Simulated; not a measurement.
# The substitutional impurity Se_O in SrO (Fm-3m) at charge +1, part 2 of 2

How does the lattice of SrO (Fm-3m) respond to Se_O at charge +1, and which states lie at the filling edge? The model is a cell of 54 host atoms with 1 O taken out and 1 Se put in.

Plane-wave PAW DFT, r2SCAN; relaxation and single points of a defect supercell at fixed charge in a uniform background.

So far: The starting structure; Relaxation, r2SCAN.

### 3. Single point on the relaxed structure

Level of this step: plane-wave PAW DFT, r2SCAN; single point of a charged defect supercell on the structure relaxed with r2SCAN; PAW set soft_1.

The relaxed structure is kept and the sampling changed to a 2×2×2 shifted mesh. This run also reports how far each state near the gap is spread, and the spin density at the nuclei.

The sampling is now a 2×2×2 shifted mesh.

qp1_M1.point/input.yaml

```yaml
crystal:
  checkpoint: "../qp1_M1.relax.run"
  host: checkpoint
total_charge: 1
basis:
  ecutwfc: 500
  xc_grid: 2
hamiltonian:
  xc: r2scan
  pseudopotentials: { kind: paw, paw: { folder: soft_1 } }
kpoints:
  mp_grid: { grid: [2, 2, 2], shift: [0.5, 0.5, 0.5] }
magnetization:
  spin_polarized: true
  initial_magnetization: 1
  spin_locking: { lock_magnetization: hard }
scf:
  occupations: { method: fermi_dirac, width: 0.01 }
  max_iter: 100
output:
  forces: true
  eigenvalues: true
  charged_corrections:
    epsilon: 3.86
    static_epsilon: 21.43
    defect_position: [0.666667, 0.666667, 0.333333]
  eigenstates: { localisation: true }
  populations: true
  efg: {}
checkpoint:
  read: "../qp1_M1.relax.run"
  write: "../qp1_M1.point.run"
  compress: false
  write_wavefunctions: false
  write_every: 100000
```

On the command line:

```
$ dft run input.yaml --threads 4 --pin off --max-ram 15073MiB --backend cpu --events-out ev --progress --plain --runs-dir out
```

Numbers of over 12 decimals in the logs are rounded to 6 here.

Log:

```text
[...]
crystal.checkpoint: the structure is that of <dir>, a `relax` run, at its step 12: its result, under r2scan at a charge of 1 e; 54 atoms read, 0 with a starting moment; crystal.structure_sha256 for this input is
Sr: output.efg is read without spin–orbit coupling, which moves field gradients at and beside such atoms by some per cent and up to a factor of two; PAW files take it under magnetization.noncollinear and magnetization.spin_orbit
[...]
Crystal: 54 atoms, lattice volume = 927.516 Å³
Basis set: ecut = 500 eV, 23505 PW (Γ), exchange–correlation on 160×160×160 points (8 copies of the dense FFT grid, shifted against one another)
Bands: 275, of which v1, the nominal top of the filled ones, is band 221 counted from 1 (220 counted from 0)
Symmetry: 1 space group operations
[...]
k-points: 4 of 8 (time reversal used)
[...]
Stability of the state it starts from, as read at its close in the collinear treatment: not read, because the mixer in use, unlike msr1, does not test its closes by its own steps (another_mixer); its run was given moments
Starting moments: Σ|m| = 1 μB on 54 of 54 sites; this step starts from the density that it was given
[...]
SCF iter  20: F=-116347.264465 eV  HF=-116347.264465 eV  |F-HF|=2.97e-9  |Δ(HF+E_count)|=  3.49e-10  Δρ=4.85e-7 (↑4.85e-7 ↓4.38e-7)  dr2=6.35e-9  dr2_τ=5.56e-11  dr2_m=3.33e-10  M=1.000 μB ∫|m|=1.168 μB  ethr=4.52e-12  ⟨swp⟩=3.4  Hψ=5758  notcnv=0
SCF 1 converged in 20 iterations: F = -116347.264465 eV  dr2 = 6.35e-9
[...]
this state was not tested for a lower state beside it, because the mixer in use, unlike msr1, does not test its closes by its own steps (another_mixer; see scf.mixing.algorithm and scf.lower_state_search)
SCF converged after 20 iterations
Magnetization: 1.0000 μB (221.0000 up, 220.0000 down)
Absolute magnetization: 1.1604 μB (∫|ρ↑−ρ↓|, with the PAW one-centre terms)
[...]
Per-site moments (μB) at R_I (Å): [(-0.000477557, 1.057806), (0.040632, 0.990671), (-0.000477508, 1.057774), [... 51 left out ...]
Free energy (F): -116347.264465 eV
[...]
Internal energy: -116347.261328 eV  (E = F + TS)
E sigma→0 (E₀):  -116347.262896 eV
Entropy (-TS):   -0.003137 eV (-0.058 meV/atom)
Fermi energy:    7.728009 (↑ 9.675868, ↓ 7.728009) eV
[...]
--- Forces (eV/Å), atoms counted from 1 ---
  atom   1  Sr    -0.01771749     0.03429217    -0.00484740
  atom   2  O     -0.03153815     0.01419826    -0.01275334
  [... 19 atoms left out ...]
  atom  22  O      0.02758391    -0.00136130    -0.02375551
  [... 4 atoms left out ...]
  atom  27  Sr    -0.07033509     0.03435459     0.02691487
  [... 3 atoms left out ...]
  atom  31  Sr     0.02897383     0.01380638     0.04181469
  [... 1 atom left out ...]
  atom  33  Sr    -0.02940886    -0.02121061     0.07285940
  [... 4 atoms left out ...]
  atom  38  O     -0.02095210    -0.00987203     0.03214168
  [... 4 atoms left out ...]
  atom  43  Sr     0.02975593     0.02074329    -0.07286432
  [... 1 atom left out ...]
  atom  45  Sr    -0.02912768    -0.01422187    -0.04088313
  [... 2 atoms left out ...]
  atom  48  O      0.02105247     0.00957479    -0.03151417
  atom  49  Sr     0.07082895    -0.03516836    -0.02693778
  [... 2 atoms left out ...]
  atom  52  Se    -0.00015880     0.00033714    -0.00031470
  [... 2 atoms left out ...]
  max |Σ_I F_I| component: 2.94e-3 eV/Å
--- PAW observables at the nuclei: V_zz in 10²¹ V/m², potentials from the cell's mean, atoms counted from 1 ---
  [... 42 lines on atoms farther from the defect left out ...]
  atom  22  O  V_zz =    +1.442089   η = 0.4023   by run symmetry: allowed
            electrostatic potential = -626.041993 V   contact ρ = 2156.016784 e/Å³   contact ρ_s (e/Å³): all electrons +0.059748, valence +0.156743
  [... 8 lines on atoms farther from the defect left out ...]
  atom  27  Sr V_zz =    -4.468183   η = 0.0393   by run symmetry: allowed
[...]
atom  31  Sr V_zz =    -4.068320   η = 0.0154   by run symmetry: allowed
[...]
atom  33  Sr V_zz =    -4.488309   η = 0.0457   by run symmetry: allowed
[...]
atom  38  O  V_zz =    +1.536577   η = 0.3899   by run symmetry: allowed
[...]
atom  43  Sr V_zz =    -4.488994   η = 0.0453   by run symmetry: allowed
[...]
atom  45  Sr V_zz =    -4.067644   η = 0.0134   by run symmetry: allowed
[...]
atom  48  O  V_zz =    +1.530842   η = 0.3889   by run symmetry: allowed
[...]
atom  49  Sr V_zz =    -4.471505   η = 0.0387   by run symmetry: allowed
[...]
atom  52  Se V_zz =   -14.000361   η = 0.9947   by run symmetry: allowed
[...]
--- Charged-cell corrections in eV (Makov–Payne, q = +1.000 e, ε = 3.860 of the electrons, 21.430 with the ions) ---
[...]
E_corr1          = +0.552417  (monopole, q²α_M/2εL)
  F Makov-Payne    = n/a  (the rows are of the electrons' constant alone; dft place-levels tells what screens the charge)
[...]
--- Band table (eV; the first three rows and the last of 8) ---
[...]
[... further k-points left out ...]
--- Löwdin populations: 54 sites ---
  site symbol       q [e]    m [muB]
     0     Sr      8.3269    -0.0014
     1      O      7.3610     0.0432
  [... 19 atoms left out ...]
    21      O      7.3390     0.0638
  [... 4 atoms left out ...]
    26     Sr      8.3291    -0.0004
  [... 3 atoms left out ...]
    30     Sr      8.3273     0.0001
  [... 1 atom left out ...]
    32     Sr      8.3293    -0.0005
  [... 4 atoms left out ...]
    37      O      7.3372     0.0669
  [... 4 atoms left out ...]
    42     Sr      8.3293    -0.0005
  [... 1 atom left out ...]
    44     Sr      8.3273     0.0001
  [... 2 atoms left out ...]
    47      O      7.3374     0.0667
    48     Sr      8.3291    -0.0004
  [... 2 atoms left out ...]
    51     Se     17.1240     0.3271
  [... 2 atoms left out ...]
  spilling = 0.017381 (of n_electrons = 441.000000)
```

Wall time 6.2 min (4 threads of Arm Neoverse V2, shared host); peak memory 6.6 GiB.

In the SCF lines HF is the Harris–Foulkes energy and dr2 the Hartree energy of the density residual, in eV; the loop may stop once dr2 is under the threshold and the program's other checks hold. Hψ counts applications of the Hamiltonian.

Under r2SCAN at a 2×2×2 shifted mesh the largest force component on this structure is 0.07 eV/Å.

States next to the filling edge at the first k-point, on the run's own zero (eigenstates.tsv). The participation number counts the atoms that a state is spread over, of 54; bands count from 0.

| spin | band | energy (eV) | occupation | participation | largest share on | share |
| --- | --- | --- | --- | --- | --- | --- |
| down | 213 | 7.568 | 1.00 | 17.9 | O18 | 0.09 |
| down | 214 | 7.580 | 1.00 | 18.6 | O42 | 0.08 |
| down | 215 | 7.583 | 1.00 | 18.8 | O18 | 0.09 |
| down | 216 | 7.638 | 1.00 | 19.1 | O42 | 0.07 |
| down | 217 | 7.641 | 1.00 | 18.7 | O6 | 0.08 |
| down | 218 | 7.665 | 1.00 | 9.4 | Se52 | 0.28 |
| down | 219 | 7.760 | 0.04 | 10.6 | Se52 | 0.25 |
| down | 220 | 7.805 | 0.00 | 8.9 | Se52 | 0.28 |
| down | 221 | 11.922 | 0.00 | 48.9 | Sr33 | 0.03 |
| down | 222 | 11.931 | 0.00 | 49.1 | Sr31 | 0.03 |
| down | 223 | 12.027 | 0.00 | 47.8 | Se52 | 0.03 |
| up | 215 | 7.554 | 1.00 | 17.0 | O42 | 0.10 |
| up | 216 | 7.558 | 1.00 | 17.1 | O6 | 0.10 |
| up | 217 | 7.568 | 1.00 | 17.4 | Se52 | 0.17 |
| up | 218 | 7.586 | 1.00 | 10.5 | Se52 | 0.26 |
| up | 219 | 7.642 | 1.00 | 20.2 | O42 | 0.07 |
| up | 220 | 7.645 | 1.00 | 24.2 | O42 | 0.06 |
| up | 221 | 11.918 | 0.00 | 48.9 | Sr33 | 0.03 |
| up | 222 | 11.927 | 0.00 | 49.1 | Sr31 | 0.03 |
| up | 223 | 12.024 | 0.00 | 47.6 | Se52 | 0.04 |
| up | 224 | 12.383 | 0.00 | 47.7 | Sr31 | 0.03 |
| up | 225 | 12.392 | 0.00 | 47.9 | Sr33 | 0.03 |

Löwdin populations of the atoms near the centre, and their excess over far atoms of the same element, which can also hold differences between inequivalent host sites (the log counts sites from 0):

| atom | distance from the centre (Å) | electrons | excess |
| --- | --- | --- | --- |
| Se52 | 0.01 | 17.124 | - |
| Sr27 | 2.81 | 8.329 | 0.002 |
| Sr31 | 2.81 | 8.327 | 0.001 |
| Sr45 | 2.81 | 8.327 | 0.001 |
| Sr33 | 2.81 | 8.329 | 0.003 |
| Sr43 | 2.82 | 8.329 | 0.003 |
| Sr49 | 2.82 | 8.329 | 0.002 |
| O48 | 3.66 | 7.337 | -0.028 |

The largest moments in the atoms' spheres: Se52 0.23, O38 0.06, O48 0.06, O22 0.06, O10 0.06, O12 0.05 μB.

Isotropic hyperfine couplings from the contact spin densities (Fermi contact term with core polarisation, no dipolar part), the largest:

| atom | isotope | distance from the centre (Å) | contact spin density (e/Å³) | A (MHz) |
| --- | --- | --- | --- | --- |
| Se52 | 77Se | 0.01 | 0.441 | 55.9 |
| O38 | 17O | 3.67 | 0.0627 | -5.6 |
| O48 | 17O | 3.66 | 0.0626 | -5.6 |
| O10 | 17O | 3.67 | 0.0598 | -5.4 |
| O22 | 17O | 3.66 | 0.0597 | -5.4 |
| O20 | 17O | 5.20 | 0.0471 | -4.2 |
| O12 | 17O | 5.20 | 0.0470 | -4.2 |
| Sr5 | 87Sr | 7.73 | -0.123 | 3.6 |
| O2 | 17O | 5.22 | 0.0361 | -3.2 |
| O30 | 17O | 5.21 | 0.0360 | -3.2 |

From the caveats of place-levels on the r2SCAN run of this state at a 2×2×2 shifted mesh, each cut to its opening words:

- charge +1 (1 μB): it parts from the run at its places by a charge that spreads by about 2.7 Å along one vector (1.5 Å or more is wide), by its potential at epsilon 3.86, taken [...]
- charge +1 (1 μB): a band-filling correction moves a carrier to the host's band edge, which changes its energy by -0.051 eV
- charge +1 (1 μB): its alignment with the host at atomic sites is doubtful: the cell is too small to show whether the defect's potential has decayed: take a larger one
- charge +1 (1 μB): flagged: stability check not made

### 4. Results

| Property | Result |
| --- | --- |
| charge | +1 |
| total moment | 1.00 μB, locked in the input |
| energy gained in the first finished relaxation of this state as set up | 3.05 eV, from the randomly displaced start |
| largest displacement from the ideal sites | 0.24 Å |
| neighbours of Se52 | Sr 2.81, Sr 2.81, Sr 2.81, Sr 2.81, Sr 2.82, Sr 2.82 Å |
| move of Se52 off its site | 0.00 Å |
| states at the filling edge | filled in part |
| largest moment in an atom's sphere | 0.23 μB on Se52 |

In words: At charge +1 the cell relaxes by 3.05 eV from its start (a figure that depends in part on that start) in its first finished relaxation; after the last one (r2SCAN) atoms stand up to 0.24 Å from the ideal sites. place-levels (r2SCAN) holds charge +1 at 1 μB, and puts (+1/0) at 0.00 eV (with band filling) above the valence top, with a gap of 3.80 eV. The energy fell by 3.051 eV from the randomly displaced start; against the sites as typed, Sr43 ends farthest off, by 0.24 Å, once the mean shift is taken out. Against a neutral run at the same places, place-levels reads the difference in charge as wide (2.74 Å where it is widest against the cell, wide from 1.55 Å); the carrier so read can be that of either run. Under r2SCAN at a 2×2×2 shifted mesh, some levels at the filling edge are filled in part, under a smearing of 0.01 eV. Under r2SCAN at a 2×2×2 shifted mesh, the place-levels run that reads this state adds a band-filling term of -0.05 eV, which it does where it finds carriers beyond a band edge of the host. Limits: r2SCAN makes the gap too small and tends to spread out bound carriers.

[Logs are printed without paths, hosts, clocks, repeated set-up lines and the standing remarks that a program may print on its own settings, such as how far it seeks lower states.]

[Hosts, paths, dates, database ids (printed as entryN), source tags and the programs' standing remarks are cut or masked in the printed files.]

[A defect's name tells the site on which it was built; relaxed atoms can leave that site.]

[For some hosts the program warned that the k-mesh of the response run may be too coarse for force constants and the static dielectric constant; such warnings are not shown here.]
